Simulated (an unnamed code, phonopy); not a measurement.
# HgSe (F-43m): a volume series of phonon spectra, part 3 of 4

Wanted: mode Grüneisen parameters of HgSe and a free-energy fit over volumes.

unnamed code; DFT LDA, scalar-relativistic, plane waves, PAW.

So far, highest frequency (cm⁻¹): step 5 (lattice dynamics at this volume, V/V0 1) 186.

### 9. Lattice dynamics at this volume, V/V0 0.985

Phonons at this volume give one point of F(V, T); meshes stay fixed along the series.

File input.yaml:

```yaml
crystal:
  lattice:
    - [0.0, 3.016316712, 3.016316712]
    - [3.016316712, 0.0, 3.016316712]
    - [3.016316712, 3.016316712, 0.0]
  atoms:
    - { symbol: Hg, position: [0.0, 0.0, 0.0] }
    - { symbol: Se, position: [0.25, 0.25, 0.25] }
kpoints:
  mp_grid: { grid: [12, 12, 12] }
hamiltonian:
  xc: lda
scf:
  occupations: { method: methfessel_paxton, width: 0.2 }
output:
  eigenvalues: true
phonons:
  method: dfpt
  qmesh: [4, 4, 4]
  temperatures: { t_max: 1000, t_step: 50 }
  qpath:
    path:
      - [[0.0, 0.0, 0.0], [-0.5, -0.5, 0.0], [-0.375, -0.375, 0.25]]
      - [[-0.375, 0.0, 0.375], [0.0, 0.0, 0.0], [0.0, 0.0, 0.5], [-0.5, -0.25, 0.25], [-0.5, -0.5, 0.0]]
    npoints: 10
```

Command:

```bash
> dft run input.yaml --threads 4 --pin off --max-ram 8192MiB --backend cpu --events-out ev --progress --plain --runs-dir out
```

Numbers of over 12 decimals in the logs are rounded to 6 here.

Output:

```text
[...]
Crystal: 2 atoms, lattice volume = 54.886 Å³
Basis set: ecut = 420 eV, 1067 PW (Γ), exchange–correlation on 60×60×60 points (8 copies of the dense FFT grid, shifted against one another)
Bands: 22, of which v1, the nominal top of the filled ones, is band 18 counted from 1 (17 counted from 0)
Symmetry: 24 space group operations
k-points: 72 of 1728 (time reversal used)
[...]
k-point 71: bands = [... 14 lower, 3.0676, 3.4432, 6.0224, 6.3976, 12.5600, 13.9114, 14.8860, 16.1889]
[...]
ASR residual: 4.713e-5 → 0.000e0 eV/Å²; symmetrization residual: 5.814e-6 eV/Å²
  ASR residual per site (eV/Å²): 2.39e-5 4.71e-5
  Γ frequencies (cm⁻¹): 0.00 0.00 0.00 136.80 136.80 136.80
--- Phonons (arbitrary-q DFPT): 8 irreducible q on the 4×4×4 mesh ---
[...]
interpolated dispersion: 62 rows × 6 modes
[...]
[key lines of the parts left out:]
SCF converged after 8 iterations
Free energy (F): -18906.056907 eV
Fermi energy:    8.996451 eV
```

Wall time 7.6 min (4 threads of Arm Neoverse V1, shared host); peak memory 4.1 GiB.

No mode is imaginary beyond numerical noise at the solved wavevectors. The highest zone-centre mode (no LO–TO term) moved by +3.6 % for a volume change of -1.5 %.

### 10. A cell at another volume, V/V0 1.03

Symmetry fixes every atom, so a single point at the scaled cell gives the energy and pressure of this member.

The cell differs from the one that the last finished run ended in (a 4.266 → 4.330 Å, b 4.266 → 4.330 Å, c 4.266 → 4.330 Å).

input.yaml, the sections that differ from step 9:

```yaml
crystal:
  lattice:
    - [0.0, 3.0615682007, 3.0615682007]
    - [3.0615682007, 0.0, 3.0615682007]
    - [3.0615682007, 3.0615682007, 0.0]
  atoms:
    - { symbol: Hg, position: [0.0, 0.0, 0.0] }
    - { symbol: Se, position: [0.25, 0.25, 0.25] }
output:
  forces: true
  stress: true
  eigenvalues: true
# kpoints, hamiltonian, scf: as in step 9
# phonons: removed
```

Output:

```text
[...]
Crystal: 2 atoms, lattice volume = 57.393 Å³
Basis set: ecut = 420 eV, 1139 PW (Γ)
Bands: 22, of which v1, the nominal top of the filled ones, is band 18 counted from 1 (17 counted from 0)
Symmetry: 24 space group operations
[...]
k-points: 72 of 1728 (time reversal used)
[...]
--- Band table (eV; the first three rows and the last of 72) ---
  k-point 0: bands = [... 14 lower, 1.8609, 7.0152, 8.1956, 8.1956, 8.1956, 13.6159, 13.6159, 13.6159]
  k-point 1: bands = [... 14 lower, 1.8596, 6.6030, 8.1240, 8.1240, 8.4860, 13.3755, 13.7162, 13.7162]
  k-point 2: bands = [... 14 lower, 1.8583, 5.8085, 7.9368, 7.9368, 8.8887, 13.1575, 13.9594, 13.9594]
  k-point 71: bands = [... 14 lower, 2.4376, 2.9490, 5.5173, 5.8225, 11.6720, 13.1851, 14.0941, 15.4758]
[key lines of the parts left out:]
SCF converged after 6 iterations
Free energy (F): -18906.050628 eV
Fermi energy:    8.244907 eV
P = ⅓ Tr σ = -1.5946 GPa (-15.946 kbar)
```

Run time: 1.8 s. Hardware: 4 threads; peak memory 0.41 GiB.

The run ends at a pressure of -1.59 GPa.

### 11. Phonons, V/V0 1.03

Phonons at this volume give one point of F(V, T); meshes stay fixed along the series.

input.yaml, the sections that differ from step 10:

```yaml
output:
  eigenvalues: true
phonons:
  method: dfpt
  qmesh: [4, 4, 4]
  temperatures: { t_max: 1000, t_step: 50 }
  qpath:
    path:
      - [[0.0, 0.0, 0.0], [-0.5, -0.5, 0.0], [-0.375, -0.375, 0.25]]
      - [[-0.375, 0.0, 0.375], [0.0, 0.0, 0.0], [0.0, 0.0, 0.5], [-0.5, -0.25, 0.25], [-0.5, -0.5, 0.0]]
    npoints: 10
# crystal, kpoints, hamiltonian, scf: as in step 10
```

Output:

```text
[...]
Crystal: 2 atoms, lattice volume = 57.393 Å³
Basis set: ecut = 420 eV, 1139 PW (Γ), exchange–correlation on 60×60×60 points (8 copies of the dense FFT grid, shifted against one another)
Bands: 22, of which v1, the nominal top of the filled ones, is band 18 counted from 1 (17 counted from 0)
Symmetry: 24 space group operations
k-points: 72 of 1728 (time reversal used)
[...]
k-point 71: bands = [... 14 lower, 2.4375, 2.9490, 5.5173, 5.8225, 11.6720, 13.1851, 14.0941, 15.4757]
[...]
ASR residual: 1.279e-5 → 0.000e0 eV/Å²; symmetrization residual: 6.792e-6 eV/Å²
  ASR residual per site (eV/Å²): 1.28e-5 9.60e-6
  Γ frequencies (cm⁻¹): 0.00 0.00 0.00 123.07 123.07 123.07
--- Phonons (arbitrary-q DFPT): 8 irreducible q on the 4×4×4 mesh ---
[...]
interpolated dispersion: 62 rows × 6 modes
[...]
[key lines of the parts left out:]
SCF converged after 9 iterations
Free energy (F): -18906.050629 eV
Fermi energy:    8.244888 eV
```

Run time: 7.6 min. Hardware: 4 threads; peak memory 4.2 GiB.

No LO-TO term. Phonon branches along the path, in cm⁻¹:

| point | branch 1 | branch 2 | branch 3 | branch 4 | branch 5 | branch 6 |
| --- | --- | --- | --- | --- | --- | --- |
| Γ | 0 | 0 | 0 | 123 | 123 | 123 |
| halfway | 27 | 27 | 67 | 148 | 148 | 163 |
| X | 23 | 23 | 95 | 164 | 164 | 165 |
| halfway | 25 | 27 | 94 | 162 | 163 | 170 |
| U | 27 | 27 | 90 | 160 | 161 | 176 |
| jump to K | 27 | 27 | 90 | 160 | 161 | 176 |
| halfway | 20 | 36 | 69 | 140 | 151 | 167 |
| Γ | 0 | 0 | 0 | 123 | 123 | 123 |
| halfway | 21 | 21 | 65 | 136 | 136 | 166 |
| L | 24 | 24 | 86 | 145 | 145 | 174 |
| halfway | 26 | 31 | 85 | 153 | 157 | 175 |
| W | 28 | 34 | 89 | 158 | 168 | 174 |
| halfway | 26 | 30 | 92 | 160 | 166 | 171 |
| X | 23 | 23 | 95 | 164 | 164 | 165 |

The phonon branches as a text plot (rows in cm⁻¹):

```
    173 |              *********             ******************
    165 |      **********       *           *           *********
    158 |    **  ***   ********* *         *          *********
    151 |      **           *** * **               ****
    143 |   ***                ***        *   ******
    136 |  **                    ****    * ***
    129 | **                      ****  ***
    121 |**                          ****
    114 |
    107 |
     99 |
     92 |         *********                              ********
     85 |        *         ****                **********
     77 |       *              *              *
     70 |      *                *            *
     63 |                        *          *
     55 |    **                            *
     48 |   *                     **
     40 |                                 *
     33 |  *                 *****  *    *           *********
     26 |    *******************  **         ********************
     18 | ***                   **  **  *  **
     11 | *                       ****   **
      4 |*                           ****
         Γ           X  U|K            Γ         L        W     X
```

No mode is imaginary beyond numerical noise at the solved wavevectors. The highest zone-centre mode (no LO–TO term) moved by -6.8 % for a volume change of +3.0 %.

### 12. Single point at a scaled cell, V/V0 0.97

Symmetry fixes every atom, so a single point at the scaled cell gives the energy and pressure of this member.

The cell differs from the one that the last finished run ended in (a 4.330 → 4.244 Å, b 4.330 → 4.244 Å, c 4.330 → 4.244 Å).

input.yaml, the sections that differ from step 11:

```yaml
crystal:
  lattice:
    - [0.0, 3.0009270733, 3.0009270733]
    - [3.0009270733, 0.0, 3.0009270733]
    - [3.0009270733, 3.0009270733, 0.0]
  atoms:
    - { symbol: Hg, position: [0.0, 0.0, 0.0] }
    - { symbol: Se, position: [0.25, 0.25, 0.25] }
output:
  forces: true
  stress: true
  eigenvalues: true
  write_density: true
  write_potential: true
  elf: true
  volumetric_format: npy
# kpoints, hamiltonian, scf: as in step 11
# phonons: removed
```

Output:

```text
[...]
Crystal: 2 atoms, lattice volume = 54.050 Å³
Basis set: ecut = 420 eV, 1067 PW (Γ)
Bands: 22, of which v1, the nominal top of the filled ones, is band 18 counted from 1 (17 counted from 0)
Symmetry: 24 space group operations
[...]
k-points: 72 of 1728 (time reversal used)
[...]
--- Band table (eV; the first three rows and the last of 72) ---
  k-point 0: bands = [... 14 lower, 2.6079, 8.1039, 9.2147, 9.2147, 9.2147, 14.5582, 14.5582, 14.5582]
  k-point 1: bands = [... 14 lower, 2.6062, 7.6458, 9.1335, 9.1335, 9.5291, 14.3247, 14.6678, 14.6678]
  k-point 2: bands = [... 14 lower, 2.6044, 6.7789, 8.9223, 8.9223, 9.9398, 14.1348, 14.9321, 14.9321]
  k-point 71: bands = [... 14 lower, 3.2905, 3.6198, 6.2011, 6.6022, 12.8735, 14.1688, 15.1658, 16.4414]
[key lines of the parts left out:]
SCF converged after 6 iterations
Free energy (F): -18906.049636 eV
Fermi energy:    9.263422 eV
P = ⅓ Tr σ = 1.8984 GPa (18.984 kbar)
```

The job ended after 2.8 s (4 threads; peak memory 0.42 GiB).

The run ends at a pressure of 1.90 GPa.

### 13. Phonons, V/V0 0.97

The same q-mesh and k-mesh are kept at every volume, so that much of their error can cancel in the differences.

input.yaml, the sections that differ from step 12:

```yaml
output:
  eigenvalues: true
phonons:
  method: dfpt
  qmesh: [4, 4, 4]
  temperatures: { t_max: 1000, t_step: 50 }
  qpath:
    path:
      - [[0.0, 0.0, 0.0], [-0.5, -0.5, 0.0], [-0.375, -0.375, 0.25]]
      - [[-0.375, 0.0, 0.375], [0.0, 0.0, 0.0], [0.0, 0.0, 0.5], [-0.5, -0.25, 0.25], [-0.5, -0.5, 0.0]]
    npoints: 10
# crystal, kpoints, hamiltonian, scf: as in step 12
```

Output:

```text
[...]
Crystal: 2 atoms, lattice volume = 54.050 Å³
Basis set: ecut = 420 eV, 1067 PW (Γ), exchange–correlation on 60×60×60 points (8 copies of the dense FFT grid, shifted against one another)
Bands: 22, of which v1, the nominal top of the filled ones, is band 18 counted from 1 (17 counted from 0)
Symmetry: 24 space group operations
k-points: 72 of 1728 (time reversal used)
[...]
k-point 71: bands = [... 14 lower, 3.2903, 3.6198, 6.2011, 6.6022, 12.8735, 14.1688, 15.1658, 16.4414]
[...]
ASR residual: 1.442e-4 → 0.000e0 eV/Å²; symmetrization residual: 5.664e-6 eV/Å²
  ASR residual per site (eV/Å²): 1.44e-4 2.81e-5
  Γ frequencies (cm⁻¹): 0.00 0.00 0.00 141.63 141.63 141.63
--- Phonons (arbitrary-q DFPT): 8 irreducible q on the 4×4×4 mesh ---
[...]
interpolated dispersion: 62 rows × 6 modes
[...]
[key lines of the parts left out:]
SCF converged after 8 iterations
Free energy (F): -18906.049637 eV
Fermi energy:    9.263442 eV
```

The job ended after 7.4 min (4 threads; peak memory 4.1 GiB; 29 min of CPU time).

No mode is imaginary beyond numerical noise at the solved wavevectors. The highest zone-centre mode (no LO–TO term) moved by +7.2 % for a volume change of -3.0 %.

### 14. Single point at a scaled cell, V/V0 1.05

Symmetry fixes every atom, so a single point at the scaled cell gives the energy and pressure of this member.

The cell differs from the one that the last finished run ended in (a 4.244 → 4.358 Å, b 4.244 → 4.358 Å, c 4.244 → 4.358 Å).

input.yaml, the sections that differ from step 13:

```yaml
crystal:
  lattice:
    - [0.0, 3.0812572833, 3.0812572833]
    - [3.0812572833, 0.0, 3.0812572833]
    - [3.0812572833, 3.0812572833, 0.0]
  atoms:
    - { symbol: Hg, position: [0.0, 0.0, 0.0] }
    - { symbol: Se, position: [0.25, 0.25, 0.25] }
output:
  forces: true
  stress: true
  eigenvalues: true
# kpoints, hamiltonian, scf: as in step 13
# phonons: removed
```

Output:

```text
[...]
Crystal: 2 atoms, lattice volume = 58.508 Å³
Basis set: ecut = 420 eV, 1139 PW (Γ)
Bands: 22, of which v1, the nominal top of the filled ones, is band 18 counted from 1 (17 counted from 0)
Symmetry: 24 space group operations
[...]
k-points: 72 of 1728 (time reversal used)
[...]
--- Band table (eV; the first three rows and the last of 72) ---
  k-point 0: bands = [... 14 lower, 1.6291, 6.6814, 7.8839, 7.8839, 7.8839, 13.3253, 13.3253, 13.3253]
  k-point 1: bands = [... 14 lower, 1.6278, 6.2836, 7.8151, 7.8151, 8.1663, 13.0830, 13.4228, 13.4228]
  k-point 2: bands = [... 14 lower, 1.6266, 5.5116, 7.6351, 7.6351, 8.5655, 12.8568, 13.6596, 13.6596]
  k-point 71: bands = [... 14 lower, 2.1746, 2.7450, 5.3065, 5.5842, 11.3008, 12.8826, 13.7634, 15.1784]
[key lines of the parts left out:]
SCF converged after 6 iterations
Free energy (F): -18906.036305 eV
Fermi energy:    7.932840 eV
P = ⅓ Tr σ = -2.5057 GPa (-25.057 kbar)
```

It took 1.8 s on 4 threads; peak memory 0.41 GiB; 6.5 s of CPU time.

The run ends at a pressure of -2.51 GPa.

### 15. Lattice dynamics at this volume, V/V0 1.05

Phonons at this volume give one point of F(V, T); meshes stay fixed along the series.

input.yaml, the sections that differ from step 14:

```yaml
output:
  eigenvalues: true
phonons:
  method: dfpt
  qmesh: [4, 4, 4]
  temperatures: { t_max: 1000, t_step: 50 }
  qpath:
    path:
      - [[0.0, 0.0, 0.0], [-0.5, -0.5, 0.0], [-0.375, -0.375, 0.25]]
      - [[-0.375, 0.0, 0.375], [0.0, 0.0, 0.0], [0.0, 0.0, 0.5], [-0.5, -0.25, 0.25], [-0.5, -0.5, 0.0]]
    npoints: 10
# crystal, kpoints, hamiltonian, scf: as in step 14
```

Output:

```text
[...]
Crystal: 2 atoms, lattice volume = 58.508 Å³
Basis set: ecut = 420 eV, 1139 PW (Γ), exchange–correlation on 60×60×60 points (8 copies of the dense FFT grid, shifted against one another)
Bands: 22, of which v1, the nominal top of the filled ones, is band 18 counted from 1 (17 counted from 0)
Symmetry: 24 space group operations
k-points: 72 of 1728 (time reversal used)
[...]
k-point 71: bands = [... 14 lower, 2.1746, 2.7450, 5.3065, 5.5842, 11.3008, 12.8826, 13.7634, 15.1783]
[...]
ASR residual: 1.602e-5 → 0.000e0 eV/Å²; symmetrization residual: 7.174e-6 eV/Å²
  ASR residual per site (eV/Å²): 1.08e-5 1.60e-5
  Γ frequencies (cm⁻¹): 0.00 0.00 0.00 117.27 117.27 117.27
--- Phonons (arbitrary-q DFPT): 8 irreducible q on the 4×4×4 mesh ---
[...]
interpolated dispersion: 62 rows × 6 modes
[...]
[key lines of the parts left out:]
SCF converged after 9 iterations
Free energy (F): -18906.036306 eV
Fermi energy:    7.932818 eV
```

It took 7.7 min on 4 threads; peak memory 4.3 GiB.

No LO-TO term. Phonon branches along the path, in cm⁻¹:

| point | branch 1 | branch 2 | branch 3 | branch 4 | branch 5 | branch 6 |
| --- | --- | --- | --- | --- | --- | --- |
| Γ | 0 | 0 | 0 | 117 | 117 | 117 |
| halfway | 28 | 28 | 66 | 142 | 142 | 158 |
| X | 25 | 25 | 93 | 158 | 158 | 160 |
| halfway | 26 | 28 | 91 | 156 | 157 | 164 |
| U | 28 | 28 | 88 | 154 | 156 | 169 |
| jump to K | 28 | 28 | 88 | 154 | 156 | 169 |
| halfway | 21 | 36 | 68 | 134 | 145 | 161 |
| Γ | 0 | 0 | 0 | 117 | 117 | 117 |
| halfway | 22 | 22 | 64 | 131 | 131 | 160 |
| L | 26 | 26 | 84 | 139 | 139 | 168 |
| halfway | 27 | 32 | 83 | 148 | 151 | 169 |
| W | 29 | 35 | 86 | 153 | 162 | 168 |
| halfway | 27 | 31 | 90 | 154 | 160 | 165 |
| X | 25 | 25 | 93 | 158 | 158 | 160 |

The phonon branches as a text plot (rows in cm⁻¹):

```
    167 |              *********             ******************
    160 |      *********        *           *           *********
    153 |    **  ***   ********* *         *          *********
    146 |      **           *** * **                ***
    139 |   ***                * *        *   ******
    131 |  **                   *****    *  **
    124 | **                      ****    **
    117 |**                          *****
    110 |
    103 |
     96 |            **                                         *
     89 |         ***  *****                             *******
     82 |        *          ***                **********
     75 |       *              *             **
     67 |      *                *
     60 |                        *          *
     53 |    **                            *
     46 |   *                     **
     39 |                      **         *
     32 |  *            ** ****  *  *    *          ***********
     25 |   ********************  **        **************  *****
     18 | **                    **  **  * **
     11 | *                       ****   *
      4 |*                           ****
         Γ           X  U|K            Γ         L        W     X
```

No mode is imaginary beyond numerical noise at the solved wavevectors. The highest zone-centre mode (no LO–TO term) moved by -11.2 % for a volume change of +5.0 %.

### 16. Mode Grüneisen parameters

This step: DFT LDA, scalar-relativistic, plane waves, PAW (phonopy 4.10.0).

This step gave:

```
share of modes with a negative Grüneisen parameter : 0.333
```

Mean Grüneisen, by row:

| T (K) | heat-capacity-weighted mean | root mean square |
| --- | --- | --- |
| 50 | -1.409 | 3.004 |
| 100 | -0.381 | 2.676 |
| 200 | -0.056 | 2.567 |
| 300 | 0.007 | 2.546 |
| 500 | 0.039 | 2.535 |
| 800 | 0.05 | 2.532 |

Mean mode Grueneisen parameter against wavenumber:

| wavenumber (cm⁻¹) | mean mode Grueneisen parameter |
| --- | --- |
| 3.1 | - |
| 9.3 | -3.92 |
| 15.5 | -3.11 |
| 21.7 | -4.25 |
| 27.9 | -2.6 |
| 34.1 | -1.85 |
| 40.3 | 1.21 |
| 46.5 | 1.24 |
| 52.7 | 1.16 |
| 58.9 | 1.27 |
| 65.1 | 1.2 |
| 71.3 | 1.22 |
| 77.5 | 1.25 |
| 83.7 | 1.25 |
| 89.9 | 1.35 |
| 96.1 | 1.43 |
| 102.3 | - |
| 108.5 | - |
| 114.7 | - |
| 120.9 | - |
| 127.1 | - |
| 133.3 | 2.3 |
| 139.5 | 2.23 |
| 145.7 | 2.17 |
| 151.9 | 2.09 |
| 158.1 | 2.02 |
| 164.3 | 1.87 |
| 170.5 | 1.82 |
| 176.7 | 1.73 |
| 182.9 | 1.75 |

[end of part 3 of 4]

[Logs are printed without paths, hosts, clocks, repeated set-up lines and the standing remarks that a program may print on its own settings, such as how far it seeks lower states.]

[Hosts, paths, dates, database ids (printed as entryN), source tags and the programs' standing remarks are cut or masked in the printed files.]

[A step with changed settings may run another functional than the one named; its input shows which.]

[Of the runs on displaced cells, only some may be shown.]
